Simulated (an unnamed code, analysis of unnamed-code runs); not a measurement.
# A hop of Zn in CaC2 (C2/c), charge +2, part 2 of 3

Aim: the barrier of one jump in CaC2 (C2/c) at charge +2: Zn_i hop between interstitial places. The model is a cell of 48 host atoms with 1 Zn put in; Zn is the atom that moves.

unnamed code; plane-wave PAW DFT, LDA; nudged elastic band between two relaxed defect structures at fixed charge in a uniform background.

So far: The structure; Relaxation of the start point, charge +2; Relaxation of the end point, charge +2.

### 4. Nudged elastic band, charge +2

5 movable images are laid between the ends on a pair-potential path, which keeps atoms from colliding in the first guess. Each image feels the true force across the path and a spring force along it. The highest image is set to climb to the top of the path.

This step: plane-wave PAW DFT, LDA; nudged elastic band between two relaxed defect structures at fixed charge in a uniform background.

Contents of qp2.neb/input.yaml:

```yaml
crystal:
  lattice:
    - [-8.4599958, 4.00844916, 6.81621933]
    - [4.38292074, -4.00844916, 7.00597179]
    - [8.4599958, 4.00844916, -6.81621933]
  atoms:
    - { symbol: Ca, position: [0.03931586, 0.12293675, 0.41990916] }
    - { symbol: Ca, position: [0.03627913, 0.62265057, 0.90995475] }
    - { symbol: Ca, position: [0.29651221, 0.37808731, 0.9149484] }
    - { symbol: Ca, position: [0.28898109, 0.88020441, 0.41594221] }
    - { symbol: Ca, position: [0.53896198, 0.11979262, 0.91668939] }
    - { symbol: Ca, position: [0.5527117, 0.64084212, 0.41445135] }
    - { symbol: Ca, position: [0.79553903, 0.37468797, 0.41671558] }
    - { symbol: Ca, position: [0.79064021, 0.87559561, 0.92240638] }
    - { symbol: Ca, position: [0.19697975, 0.08755338, 0.04456291] }
    - { symbol: Ca, position: [0.21272722, 0.62924534, 0.59294241] }
    - { symbol: Ca, position: [0.47046474, 0.37368856, 0.61693859] }
    - { symbol: Ca, position: [0.46592784, 0.87385253, 0.08676413] }
    - { symbol: Ca, position: [0.71263349, 0.12554514, 0.58479714] }
    - { symbol: Ca, position: [0.71128323, 0.62965008, 0.09219236] }
    - { symbol: Ca, position: [0.920114, 0.37153829, 0.06517193] }
    - { symbol: Ca, position: [0.96057994, 0.87329912, 0.5776729] }
    - { symbol: C, position: [0.2097283, 0.42877616, 0.06594319] }
    - { symbol: C, position: [0.21374318, 0.9238596, 0.57494053] }
    - { symbol: C, position: [0.46168745, 0.17678825, 0.0759374] }
    - { symbol: C, position: [0.45388073, 0.68344853, 0.58361984] }
    - { symbol: C, position: [0.69578369, 0.41008631, 0.55699407] }
    - { symbol: C, position: [0.71358127, 0.92592208, 0.07959811] }
    - { symbol: C, position: [0.9626523, 0.17926843, 0.58088792] }
    - { symbol: C, position: [0.96460705, 0.67711352, 0.07677755] }
    - { symbol: C, position: [0.13961417, 0.0833815, 0.28004117] }
    - { symbol: C, position: [0.14888904, 0.57664186, 0.78775353] }
    - { symbol: C, position: [0.40198105, 0.32171513, 0.78466695] }
    - { symbol: C, position: [0.39639906, 0.82717113, 0.28745256] }
    - { symbol: C, position: [0.65329742, 0.07354742, 0.7911596] }
    - { symbol: C, position: [0.65324267, 0.5727593, 0.28553199] }
    - { symbol: C, position: [0.90301962, 0.32308892, 0.28544763] }
    - { symbol: C, position: [0.88792404, 0.81913957, 0.77819301] }
    - { symbol: C, position: [0.12820354, 0.18271106, 0.21843388] }
    - { symbol: C, position: [0.10215032, 0.67836911, 0.71911633] }
    - { symbol: C, position: [0.35073223, 0.42830591, 0.72451139] }
    - { symbol: C, position: [0.35649989, 0.92544115, 0.21558919] }
    - { symbol: C, position: [0.60068248, 0.16605598, 0.70992469] }
    - { symbol: C, position: [0.60446524, 0.67631031, 0.21997706] }
    - { symbol: C, position: [0.85410242, 0.42921694, 0.22397298] }
    - { symbol: C, position: [0.84712841, 0.92013547, 0.70924805] }
    - { symbol: C, position: [0.04499723, 0.32283637, 0.94098172] }
    - { symbol: C, position: [0.04275353, 0.82385779, 0.426132] }
    - { symbol: C, position: [0.29361617, 0.07232691, 0.91825499] }
    - { symbol: C, position: [0.30217347, 0.56516362, 0.42043211] }
    - { symbol: C, position: [0.5178157, 0.35624901, 0.42459026] }
    - { symbol: C, position: [0.54353544, 0.82390971, 0.92940841] }
    - { symbol: C, position: [0.79308408, 0.07608387, 0.42987684] }
    - { symbol: C, position: [0.79520495, 0.57562668, 0.93607599] }
    - { symbol: Zn, position: [0.26590666, 0.37130744, 0.26111967] }
total_charge: 2
basis:
  ecutwfc: 420
  xc_grid: 2
hamiltonian:
  xc: lda
kpoints:
  mp_grid: { grid: [1, 1, 1], shift: [0.25, 0.25, 0.25] }
scf:
  occupations: { method: fixed }
  max_iter: 80
output:
  forces: true
neb:
  images: 5
  f_tol: 0.05
  climbing: true
  initial_path: idpp
  max_iterations: 45
  order_check: true
  final_atoms:
    - { symbol: Ca, position: [0.04312013, 0.12092545, 0.41487613] }
    - { symbol: Ca, position: [0.04164789, 0.62488517, 0.92209447] }
    - { symbol: Ca, position: [0.28375285, 0.37676198, 0.88995133] }
[... 2 atom lines left out ...]
    - { symbol: Ca, position: [0.55712298, 0.66278316, 0.46220556] }
[... 2 atom lines left out ...]
    - { symbol: Ca, position: [0.20141974, 0.10960667, 0.09235527] }
[... 7 atom lines left out ...]
    - { symbol: C, position: [0.23648479, 0.39413388, 0.08222236] }
[... 1 atom line left out ...]
    - { symbol: C, position: [0.45277082, 0.1852606, 0.08683972] }
[... 1 atom line left out ...]
    - { symbol: C, position: [0.70919366, 0.42747458, 0.5657218] }
[... 8 atom lines left out ...]
    - { symbol: C, position: [0.62597456, 0.56775078, 0.28842966] }
[... 2 atom lines left out ...]
    - { symbol: C, position: [0.100891, 0.17768339, 0.22130532] }
[... 7 atom lines left out ...]
    - { symbol: C, position: [0.05853008, 0.34040513, 0.95000808] }
[... 2 atom lines left out ...]
    - { symbol: C, position: [0.29255916, 0.57369742, 0.43099347] }
    - { symbol: C, position: [0.54437749, 0.3217827, 0.44091494] }
[... 3 atom lines left out ...]
    - { symbol: Zn, position: [0.48857054, 0.37903589, 0.2458554] }
```

The run is started by

```console
$ dft run input.yaml --threads 4 --pin off --max-ram 7536MiB --backend cpu --events-out ev --progress --plain --runs-dir out
```

Numbers of over 12 decimals in the logs are rounded to 6 here.

Log:

```text
[...]
Warning: neb: disabling space-group detection — the band's intermediate images generally break the endpoint symmetry, so the full k-mesh is solved, and no spatial operation symmetrises the density, except that a semilocal band can use its path's symmetry [...]
[...]
parallel-image band execution: 4 concurrent image workers
NEB image 0
Crystal: 49 atoms, lattice volume = 714.670 Å³
Basis set: ecut = 420 eV, 13973 PW (Γ), exchange–correlation on 160×128×160 points (8 copies of the dense FFT grid, shifted against one another)
Bands: 198, of which v1, the nominal top of the filled ones, is band 149 counted from 1 (148 counted from 0)
Symmetry: 1 space group operations
k-points: 1
[...]
SCF iter   1: F=—  HF=-39394.399631 eV  |F-HF|=—  |Δ(HF+E_count)|=         —  Δρ=1.18e-2  dr2=1.13e0  ethr=1.77e-3  ⟨swp⟩=5.0  Hψ=594  notcnv=0  defer=46
[...]
SCF iter  10: F=-39393.969087 eV  HF=-39393.969087 eV  |F-HF|=2.62e-10  |Δ(HF+E_count)|=   2.73e-8  Δρ=1.57e-6  dr2=1.65e-8  ethr=3.36e-11  ⟨swp⟩=4.0  Hψ=569  notcnv=0
SCF 1 converged in 10 iterations: F = -39393.969087 eV  dr2 = 1.65e-8
[...]
NSCF: frozen V_eff on 1 k-points
NEB image 6
SCF iter   1: F=—  HF=-39394.400243 eV  |F-HF|=—  |Δ(HF+E_count)|=         —  Δρ=1.18e-2  dr2=1.13e0  ethr=1.77e-3  ⟨swp⟩=5.0  Hψ=594  notcnv=0  defer=46
[...]
SCF iter  10: F=-39393.969014 eV  HF=-39393.969014 eV  |F-HF|=1.89e-10  |Δ(HF+E_count)|=   2.50e-8  Δρ=1.57e-6  dr2=1.64e-8  ethr=3.36e-11  ⟨swp⟩=4.0  Hψ=569  notcnv=0
SCF 2 converged in 10 iterations: F = -39393.969014 eV  dr2 = 1.64e-8
[...]
NEB end point (image 0): max|allowed force component| = 8.482e-3 eV/Å (the criterion of neb.relax_end_points is 1.000e-2)
NEB end point (image 6): max|allowed force component| = 1.066e-2 eV/Å (the criterion of neb.relax_end_points is 1.000e-2)
NEB image 1
SCF iter   1: F=—  HF=-39393.444333 eV  |F-HF|=—  |Δ(HF+E_count)|=         —  Δρ=1.21e-2  dr2=1.16e0  ethr=1.77e-3  ⟨swp⟩=5.0  Hψ=594  notcnv=0  defer=46
[...]
SCF iter  10: F=-39392.986083 eV  HF=-39392.986083 eV  |F-HF|=4.68e-9  |Δ(HF+E_count)|=   1.22e-7  Δρ=1.59e-6  dr2=1.92e-8  ethr=3.36e-11  ⟨swp⟩=3.0  Hψ=653  notcnv=0
SCF 3 converged in 10 iterations: F = -39392.986083 eV  dr2 = 1.92e-8
NEB image 2
SCF iter   1: F=—  HF=-39391.685509 eV  |F-HF|=—  |Δ(HF+E_count)|=         —  Δρ=1.25e-2  dr2=1.25e0  ethr=1.77e-3  ⟨swp⟩=5.0  Hψ=595  notcnv=0  defer=46
[...]
SCF iter  10: F=-39391.184493 eV  HF=-39391.184493 eV  |F-HF|=1.40e-9  |Δ(HF+E_count)|=   1.86e-7  Δρ=1.52e-6  dr2=1.62e-8  ethr=3.36e-11  ⟨swp⟩=3.0  Hψ=724  notcnv=0
SCF 4 converged in 10 iterations: F = -39391.184493 eV  dr2 = 1.62e-8
NEB image 3
SCF iter   1: F=—  HF=-39390.675229 eV  |F-HF|=—  |Δ(HF+E_count)|=         —  Δρ=1.27e-2  dr2=1.36e0  ethr=1.77e-3  ⟨swp⟩=5.0  Hψ=595  notcnv=0  defer=46
[...]
SCF iter  10: F=-39390.133117 eV  HF=-39390.133117 eV  |F-HF|=1.54e-9  |Δ(HF+E_count)|=   1.62e-7  Δρ=1.42e-6  dr2=1.38e-8  ethr=3.36e-11  ⟨swp⟩=3.0  Hψ=726  notcnv=0
SCF 5 converged in 10 iterations: F = -39390.133117 eV  dr2 = 1.38e-8
NEB image 4
SCF iter   1: F=—  HF=-39391.532854 eV  |F-HF|=—  |Δ(HF+E_count)|=         —  Δρ=1.22e-2  dr2=1.23e0  ethr=1.77e-3  ⟨swp⟩=5.0  Hψ=595  notcnv=0  defer=46
[...]
SCF iter  10: F=-39391.037862 eV  HF=-39391.037862 eV  |F-HF|=8.73e-9  |Δ(HF+E_count)|=   1.77e-7  Δρ=1.77e-6  dr2=2.54e-8  ethr=3.36e-11  ⟨swp⟩=3.0  Hψ=722  notcnv=0
SCF 6 converged in 10 iterations: F = -39391.037862 eV  dr2 = 2.54e-8
NEB image 5
SCF iter   1: F=—  HF=-39393.348525 eV  |F-HF|=—  |Δ(HF+E_count)|=         —  Δρ=1.19e-2  dr2=1.13e0  ethr=1.77e-3  ⟨swp⟩=5.0  Hψ=594  notcnv=0  defer=46
[...]
SCF iter  10: F=-39392.899009 eV  HF=-39392.899009 eV  |F-HF|=4.04e-9  |Δ(HF+E_count)|=   1.03e-7  Δρ=1.58e-6  dr2=1.90e-8  ethr=3.36e-11  ⟨swp⟩=5.0  Hψ=586  notcnv=0
SCF 7 converged in 10 iterations: F = -39392.899009 eV  dr2 = 1.90e-8
NEB iter   1: max|band force component| = 3.136e0 eV/Å  barrier→ = 3.8360 eV  barrier← = 3.8359 eV  Δτ_max = 0.2000 Å  (70 SCF iters)
NEB image 1
[...]
iter 1 solved again at ethr=5.25e-4 eV; its pass at ethr=3.10e-3 eV (dr2=1.56e0 eV) is discarded
[...]
SCF iter   9: F=-39393.272154 eV  HF=-39393.272154 eV  |F-HF|=1.03e-8  |Δ(HF+E_count)|=   1.82e-7  Δρ=3.31e-6  dr2=8.16e-8  ethr=3.36e-11  ⟨swp⟩=3.0  Hψ=722  notcnv=0
SCF 8 converged in 9 iterations: F = -39393.272154 eV  dr2 = 8.16e-8
NEB image 2
[...]
SCF iter  10: F=-39391.753581 eV  HF=-39391.753581 eV  |F-HF|=1.86e-8  |Δ(HF+E_count)|=   1.36e-8  Δρ=1.88e-6  dr2=3.11e-8  ethr=3.36e-11  ⟨swp⟩=4.0  Hψ=566  notcnv=0
SCF 9 converged in 10 iterations: F = -39391.753581 eV  dr2 = 3.11e-8
NEB image 3
[...]
SCF iter  10: F=-39390.693600 eV  HF=-39390.693600 eV  |F-HF|=3.30e-9  |Δ(HF+E_count)|=   1.00e-8  Δρ=1.76e-6  dr2=2.05e-8  ethr=3.36e-11  ⟨swp⟩=4.0  Hψ=567  notcnv=0
SCF 10 converged in 10 iterations: F = -39390.693600 eV  dr2 = 2.05e-8
NEB image 4
[...]
SCF iter  10: F=-39391.698025 eV  HF=-39391.698025 eV  |F-HF|=1.17e-8  |Δ(HF+E_count)|=   1.36e-8  Δρ=1.69e-6  dr2=2.34e-8  ethr=3.36e-11  ⟨swp⟩=4.0  Hψ=555  notcnv=0
SCF 11 converged in 10 iterations: F = -39391.698025 eV  dr2 = 2.34e-8
NEB image 5
[...]
SCF iter   9: F=-39393.310570 eV  HF=-39393.310570 eV  |F-HF|=1.01e-8  |Δ(HF+E_count)|=   1.70e-7  Δρ=3.34e-6  dr2=8.30e-8  ethr=3.36e-11  ⟨swp⟩=3.0  Hψ=723  notcnv=0
SCF 12 converged in 9 iterations: F = -39393.310570 eV  dr2 = 8.30e-8
NEB iter   2: max|band force component| = 1.108e0 eV/Å  barrier→ = 3.2755 eV  barrier← = 3.2754 eV  Δτ_max = 0.1222 Å  (48 SCF iters)
NEB image 1
[...]
SCF iter   9: F=-39393.538435 eV  HF=-39393.538435 eV  |F-HF|=2.88e-9  |Δ(HF+E_count)|=   6.57e-8  Δρ=2.07e-6  dr2=2.81e-8  ethr=3.36e-11  ⟨swp⟩=3.0  Hψ=649  notcnv=0
SCF 13 converged in 9 iterations: F = -39393.538435 eV  dr2 = 2.81e-8
NEB image 2
[...]
SCF iter   9: F=-39392.193450 eV  HF=-39392.193450 eV  |F-HF|=2.74e-9  |Δ(HF+E_count)|=   8.01e-8  Δρ=2.67e-6  dr2=5.01e-8  ethr=3.36e-11  ⟨swp⟩=3.0  Hψ=655  notcnv=0
SCF 14 converged in 9 iterations: F = -39392.193450 eV  dr2 = 5.01e-8
NEB image 3
[...]
SCF iter   9: F=-39391.202604 eV  HF=-39391.202604 eV  |F-HF|=3.81e-9  |Δ(HF+E_count)|=   8.06e-8  Δρ=2.92e-6  dr2=6.45e-8  ethr=3.36e-11  ⟨swp⟩=3.0  Hψ=671  notcnv=0
[...]
SCF 181 converged in 10 iterations: F = -39392.368990 eV  dr2 = 1.56e-8
NEB point between images 3 and 4
[...]
SCF iter   9: F=-39392.230354 eV  HF=-39392.230354 eV  |F-HF|=1.86e-8  |Δ(HF+E_count)|=   2.23e-7  Δρ=4.20e-6  dr2=9.77e-8  ethr=3.36e-11  ⟨swp⟩=3.0  Hψ=738  notcnv=0
SCF 182 converged in 9 iterations: F = -39392.230354 eV  dr2 = 9.77e-8
NEB point between images 3 and 4
[...]
SCF iter   9: F=-39392.406617 eV  HF=-39392.406617 eV  |F-HF|=2.36e-8  |Δ(HF+E_count)|=   2.74e-7  Δρ=4.13e-6  dr2=9.68e-8  ethr=3.36e-11  ⟨swp⟩=3.0  Hψ=721  notcnv=0
SCF 183 converged in 9 iterations: F = -39392.406617 eV  dr2 = 9.68e-8
NEB point between images 3 and 4
[...]
SCF iter   9: F=-39392.381110 eV  HF=-39392.381110 eV  |F-HF|=3.54e-9  |Δ(HF+E_count)|=   6.42e-8  Δρ=2.17e-6  dr2=2.70e-8  ethr=3.36e-11  ⟨swp⟩=3.0  Hψ=714  notcnv=0
SCF 184 converged in 9 iterations: F = -39392.381110 eV  dr2 = 2.70e-8
NEB point between images 3 and 4
[...]
SCF iter   9: F=-39392.279269 eV  HF=-39392.279269 eV  |F-HF|=1.77e-9  |Δ(HF+E_count)|=   6.33e-8  Δρ=2.20e-6  dr2=2.63e-8  ethr=3.36e-11  ⟨swp⟩=3.0  Hψ=712  notcnv=0
SCF 185 converged in 9 iterations: F = -39392.279269 eV  dr2 = 2.63e-8
NEB point between images 3 and 4
[...]
SCF iter   9: F=-39392.408937 eV  HF=-39392.408937 eV  |F-HF|=3.50e-9  |Δ(HF+E_count)|=   6.57e-8  Δρ=2.08e-6  dr2=2.36e-8  ethr=3.36e-11  ⟨swp⟩=2.0  Hψ=588  notcnv=0
SCF 186 converged in 9 iterations: F = -39392.408937 eV  dr2 = 2.36e-8
NEB iter  26: max|band force component| = 3.701e-2 eV/Å  barrier→ = 1.5295 eV  barrier← = 1.5295 eV  CI = image 3  CI's point: of a kind that is not told: the force calls were inconclusive, a negative curvature could not be distinguished from the path's own, the only one lies far off the path, or fixed occupations may fill a level only in part  Δτ_max = 0.0000 Å  (547 SCF iters)
WARN: NEB: the barrier is in doubt: a point between two images lies 0.037 eV above every image. Check it with more images (neb.images), a lower neb.f_tol or relaxed end points
SCF converged after 7 iterations
Free energy (F): -39392.439563 eV
[...]
Internal energy: -39392.439563 eV  (E = F + TS)
E sigma→0 (E₀):  -39392.439563 eV
Fermi energy:    5.164808 eV
[...]
--- Forces (eV/Å), atoms counted from 1 ---
  atom   1  Ca    -0.00472300     0.00492691     0.00351822
  atom   2  Ca     0.00378044    -0.00130162     0.00943378
  [... 3 atoms left out ...]
  atom   6  Ca    -0.00252673     0.00244216     0.00589142
  [... 2 atoms left out ...]
  atom   9  Ca     0.00350554    -0.00342596    -0.00233532
  [... 7 atoms left out ...]
  atom  17  C      0.02267760     0.00248959     0.01825332
  [... 1 atom left out ...]
  atom  19  C      0.00362531    -0.00067122    -0.00894727
  [... 1 atom left out ...]
  atom  21  C     -0.00230491     0.00454913    -0.01079084
  [... 11 atoms left out ...]
  atom  33  C     -0.00469582     0.00107939    -0.00226538
  [... 7 atoms left out ...]
  atom  41  C     -0.01564675     0.00243555    -0.00450860
  [... 2 atoms left out ...]
  atom  44  C      0.01177842    -0.01058957    -0.03125937
  atom  45  C      0.01686058    -0.02573183     0.02808761
  [... 3 atoms left out ...]
  atom  49  Zn    -0.03596190     0.01708379    -0.03172707
  max |Σ_I F_I| component: 1.16e-4 eV/Å
--- Band table (eV) ---
[...]
this run last wrote the band of iteration 26 to <dir>
--- NEB band (7 images, 26 band iterations, 1620 SCF iterations) ---
  forward barrier  = 1.529524 eV
  backward barrier = 1.529451 eV
  climbing image's point = of a kind that is not told: the force calls were inconclusive, a negative curvature could not be distinguished from the path's own, the only one lies far off the path, or fixed occupations may fill a level only in part (lowest [...]
  0.38 of the way from image 3 to image 4 the energy stands 0.04 eV over every image's, off rest the climbing one's as moved across the path: a barrier can be hidden there
  energies are F+E_penalty+E_count in eV, relative to image 0
  image     s (Å)  Δ vs image 0  max|band force component| (eV/Å)
      0    0.0000      0.000000                                 —
      1    1.0863      0.362275                          3.701e-2
      2    2.1736      1.166050                          2.954e-2
  *   3    3.2608      1.529524                          3.473e-2
      4    4.3680      1.163910                          2.454e-2
      5    5.4753      0.307839                          1.062e-2
      6    6.5825      0.000073                                 —
  climbing-image geometry (image 3):
  cell:  # Å, volume = 714.6699 Å³
    - [-8.4599958, 4.00844916, 6.81621933]
    - [4.38292074, -4.00844916, 7.00597179]
    - [8.4599958, 4.00844916, -6.81621933]
  atoms:
    - { symbol: Ca, position: [0.036019, 0.122744, 0.417427] }
    - { symbol: Ca, position: [0.027648, 0.623349, 0.907080] }
    - { symbol: Ca, position: [0.290468, 0.367804, 0.910043] }
    - { symbol: Ca, position: [0.271119, 0.872035, 0.424914] }
    - { symbol: Ca, position: [0.546897, 0.127854, 0.922105] }
    - { symbol: Ca, position: [0.540790, 0.743151, 0.381696] }
    - { symbol: Ca, position: [0.796539, 0.370577, 0.421762] }
    - { symbol: Ca, position: [0.780789, 0.860762, 0.908021] }
    - { symbol: Ca, position: [0.205839, 0.095159, 0.079327] }
    - { symbol: Ca, position: [0.204443, 0.620821, 0.588782] }
    - { symbol: Ca, position: [0.458120, 0.364179, 0.596805] }
    - { symbol: Ca, position: [0.471566, 0.874526, 0.074967] }
    - { symbol: Ca, position: [0.720312, 0.130546, 0.604521] }
    - { symbol: Ca, position: [0.715645, 0.622482, 0.086895] }
    - { symbol: Ca, position: [0.968682, 0.379027, 0.097288] }
    - { symbol: Ca, position: [0.973259, 0.875194, 0.595687] }
    - { symbol: C, position: [0.223653, 0.418270, 0.085213] }
    - { symbol: C, position: [0.207267, 0.929339, 0.590006] }
    - { symbol: C, position: [0.467278, 0.176755, 0.080879] }
    - { symbol: C, position: [0.444579, 0.619387, 0.488594] }
    - { symbol: C, position: [0.704758, 0.404937, 0.573223] }
    - { symbol: C, position: [0.710717, 0.924272, 0.073588] }
    - { symbol: C, position: [0.955111, 0.170236, 0.575012] }
    - { symbol: C, position: [0.957841, 0.664676, 0.077319] }
    - { symbol: C, position: [0.135791, 0.071513, 0.279264] }
    - { symbol: C, position: [0.148683, 0.571370, 0.792867] }
    - { symbol: C, position: [0.402337, 0.322255, 0.787412] }
    - { symbol: C, position: [0.331642, 0.885507, 0.269897] }
    - { symbol: C, position: [0.644404, 0.057970, 0.777199] }
    - { symbol: C, position: [0.639736, 0.569943, 0.293046] }
    - { symbol: C, position: [0.900897, 0.325410, 0.291086] }
    - { symbol: C, position: [0.892775, 0.822310, 0.782027] }
    - { symbol: C, position: [0.113909, 0.178819, 0.222193] }
    - { symbol: C, position: [0.105403, 0.673524, 0.725115] }
    - { symbol: C, position: [0.349787, 0.424470, 0.719902] }
    - { symbol: C, position: [0.361778, 0.897980, 0.189222] }
    - { symbol: C, position: [0.613316, 0.175174, 0.734718] }
    - { symbol: C, position: [0.608924, 0.663701, 0.217250] }
    - { symbol: C, position: [0.857913, 0.423795, 0.218318] }
    - { symbol: C, position: [0.851192, 0.926594, 0.718206] }
    - { symbol: C, position: [0.048688, 0.329902, 0.934684] }
    - { symbol: C, position: [0.041000, 0.822407, 0.431530] }
    - { symbol: C, position: [0.295798, 0.078141, 0.936599] }
    - { symbol: C, position: [0.338309, 0.613500, 0.490812] }
    - { symbol: C, position: [0.543135, 0.287971, 0.426066] }
    - { symbol: C, position: [0.544572, 0.817012, 0.916035] }
    - { symbol: C, position: [0.788905, 0.062644, 0.435959] }
    - { symbol: C, position: [0.785940, 0.569073, 0.916814] }
    - { symbol: Zn, position: [0.455979, 0.458925, 0.353814] }
```

Elapsed: 11 min, on 4 threads of Intel Xeon 6975P-C (Granite Rapids), shared host; peak memory 3.5 GiB; 31 min of CPU time.

In the SCF lines HF is the Harris–Foulkes energy and dr2 the Hartree energy of the density residual, in eV; the loop may stop once dr2 is under the threshold and the program's other checks hold. Hψ counts applications of the Hamiltonian.

Images along the path:

```tsv
image	path (Å)	energy (eV)	Zn49: x, y, z (Å)
0	0.000	0.0000	1.587, 0.624, 2.634
1	1.086	0.3623	1.627, 0.793, 2.822
2	2.174	1.1660	1.443, 1.072, 3.229
3	3.261	1.5295	1.147, 1.406, 3.912
4	4.368	1.1639	0.283, 1.462, 4.287
5	5.475	0.3078	-0.206, 1.454, 4.320
6	6.582	0.0001	-0.392, 1.425, 4.310
```

This step gave:

| Property | Result |
| --- | --- |
| free energy | -39392.4396 eV |
| barrier forward | 1.530 eV |
| barrier backward | 1.529 eV |
| end less start | 7.29e-5 eV |
| hop length | 2.714 Å |

Track of the atom that was set to move:

```tsv
image	x (Å)	y (Å)	z (Å)	nearest neighbour	distance (Å)
0	1.587	0.624	2.634	C	1.961
1	1.627	0.793	2.822	C	1.96
2	1.443	1.072	3.229	C	1.928
3	1.147	1.406	3.912	C	1.908
4	0.283	1.462	4.287	C	1.916
5	-0.206	1.454	4.32	C	1.967
6	-0.392	1.425	4.31	C	1.961
```

The band met its tolerance of 0.05 eV/Å after 26 iterations, with image 3 on top (the start counts as 0). Zn49, which moves farthest between the ends, has 4 C at 1.96 to 2.05 Å nearest at the start and 4 C at 1.91 to 2.16 Å at the top.

(Part 2 of 3 ends here.)

[Logs are printed without paths, hosts, clocks, repeated set-up lines and the standing remarks that a program may print on its own settings, such as how far it seeks lower states.]

[Hosts, paths, dates, database ids (printed as entryN), source tags and the programs' standing remarks are cut or masked in the printed files.]
